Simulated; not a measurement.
# Settings and their price: liquid N-methylformamide at 298 K (117 atoms)

Density of this cell: 1.00 g/cm³. The cell holds 117 atoms: 26 C, 13 N, 13 O and 65 H. Cell: a = 10.835 Å, b = 10.835 Å, c = 10.835 Å, α = 90.0°, β = 90.0°, γ = 90.0°. 13 N-methylformamide placed at random, at 1 g/cm³; overlaps pushed apart, then 10 ps at 398 K with MMFF94 bonds, angles, torsions, charges and radii (Halgren, J. Comput. Chem. 17, 490 (1996)) in harmonic and 12-6 forms. Snapshot after 20 ps at 298 K and fixed volume. The starting density is a measured one.

Geometry: as built.

Reference run: Kohn-Sham DFT, PBE+D3(BJ), PAW (set soft_2), plane waves, cutoff 420 eV, Γ point, gaussian smearing of 0.025 eV.

```
r.m.s. force component                           : 0.9805 eV/Å
pressure                                         : 1.785 GPa
gap (highest filled to lowest empty level) : 4.314 eV
SCF cycles                                       : 10
time                                             : 5.6 s on 4 threads of AMD EPYC 9R45, shared host
```

**Question.** The same geometry is run again with each of these changes. How far do the results move, and how long does each run take?
- dispersion off
- JTH PAW set (1380 eV)
- k-mesh 2×2×2
- functional BLYP+D3(BJ)
- functional PBEsol+D3(BJ)

Each row is set against the plane-wave reference (Kohn-Sham DFT, PBE+D3(BJ), PAW (set soft_2), plane waves; r.m.s. force component 0.981 eV/Å). Energies are set beside the reference only for runs with its functional, potentials and electron count. Times are for 4 threads of AMD EPYC 9R45, shared host. The reference's time includes ELF and grids, which some other runs skip.

```
                     run  Δ force, r.m.s. (meV/Å)  share of r.m.s. force (%)  Δ energy (meV/atom)  Δ pressure (GPa)  Δ gap (eV)  cycles   time  host memory (GiB)
               reference                        -                          -                    -                 -           -      10  5.6 s                1.4
          dispersion off                     5.09                      0.519                    -             0.723           0      10  5.3 s                1.4
   JTH PAW set (1380 eV)                     32.4                       3.30                    -           -0.0275      2.0e-4      13   40 s                7.1
            k-mesh 2×2×2                     2.22                      0.226               0.0025            0.0012     -0.0031      10   32 s                6.5
  functional BLYP+D3(BJ)                      119                       12.1                    -           -0.0411      0.0201      14  6.6 s                1.4
functional PBEsol+D3(BJ)                      140                       14.2                    -            -0.460     -0.0253      11  5.2 s                1.4
```

Among the changes of functional, dispersion, potentials or spin set against this reference, functional PBEsol+D3(BJ) moves the forces most, by 140 meV/Å r.m.s. (14 %). The setting k-mesh 2×2×2 changes forces by 2.2 meV/Å r.m.s. 

[Logs are printed without paths, hosts, clocks, repeated set-up lines and the standing remarks that a program may print on its own settings, such as how far it seeks lower states.]

[Hosts, paths, dates, database ids (printed as entryN), source tags and the programs' standing remarks are cut or masked in the printed files.]

[The MMFF94 radii named for the starting cell were scaled by 0.96; in molecules described by MMFF94, hydrogen bound to N, O or S took a small fixed 12-6 site in their place.]
